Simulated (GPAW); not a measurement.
# Calculated records

```json
{"subject": "How the form of the self-energy moves the gap of GaS (R-3m)", "lattice_ang": [[1.8018, 1.0403, 7.9893], [-1.8018, 1.0403, 7.9893], [0.0, -2.0806, 7.9893]], "atoms": [["Ga", 0.9492, 0.9492, 0.9492], ["Ga", 0.0508, 0.0508, 0.0508], ["S", 0.2381, 0.2381, 0.2381], ["S", 0.7619, 0.7619, 0.7619]], "method": "DFT, LDA, plane waves, PAW (and 3 further levels or steps)", "program": "GPAW 26.7.0", "settings_of_one_run": "cutoff 450 eV, GPAW PAW setups 1.2.1 data release, 4×4×4 k-mesh, nbands 312", "cost": "6 runs, 25 min in all on 4 MPI ranks of Arm Neoverse V1, shared host (the runs of this entry)", "notes": "The cell and positions are those that the Materials Project relaxed with its own functionals (PBE, PBE+U or r2SCAN), kept fixed. Limits: no spin-orbit coupling. Bands and cutoff are finite, so the gap is not at the basis limit. The miss can reach some tenths of an eV and take either sign; the mesh is an error of its own. The program warns of a poor linear fit in the extrapolation of some level, so the extrapolated values are rough.", "results": {"g0w0_godby_needs_plasmon_pole": "2.919 eV", "one_shot_hse06": "2.561 eV", "g0w0_extrapolated_in_the_cutoff": "3.012 eV", "one_shot_hartree_fock": "7.884 eV", "g0w0_full_frequency_hilbert_transform": "2.908 eV", "known_limits": "not at the basis limit; no spin-orbit coupling"}}
```

[Paths, hosts, dates, memory and timing lines, banners, echoed tables and standing remarks are left out of the program output.]

[Logs are printed without paths, hosts, clocks, repeated set-up lines and the standing remarks that a program may print on its own settings, such as how far it seeks lower states.]

[Runs of the session that timed out or met a known fault of the program may be left out.]

[Hosts, paths, dates, database ids (printed as entryN), source tags and the programs' standing remarks are cut or masked in the printed files.]
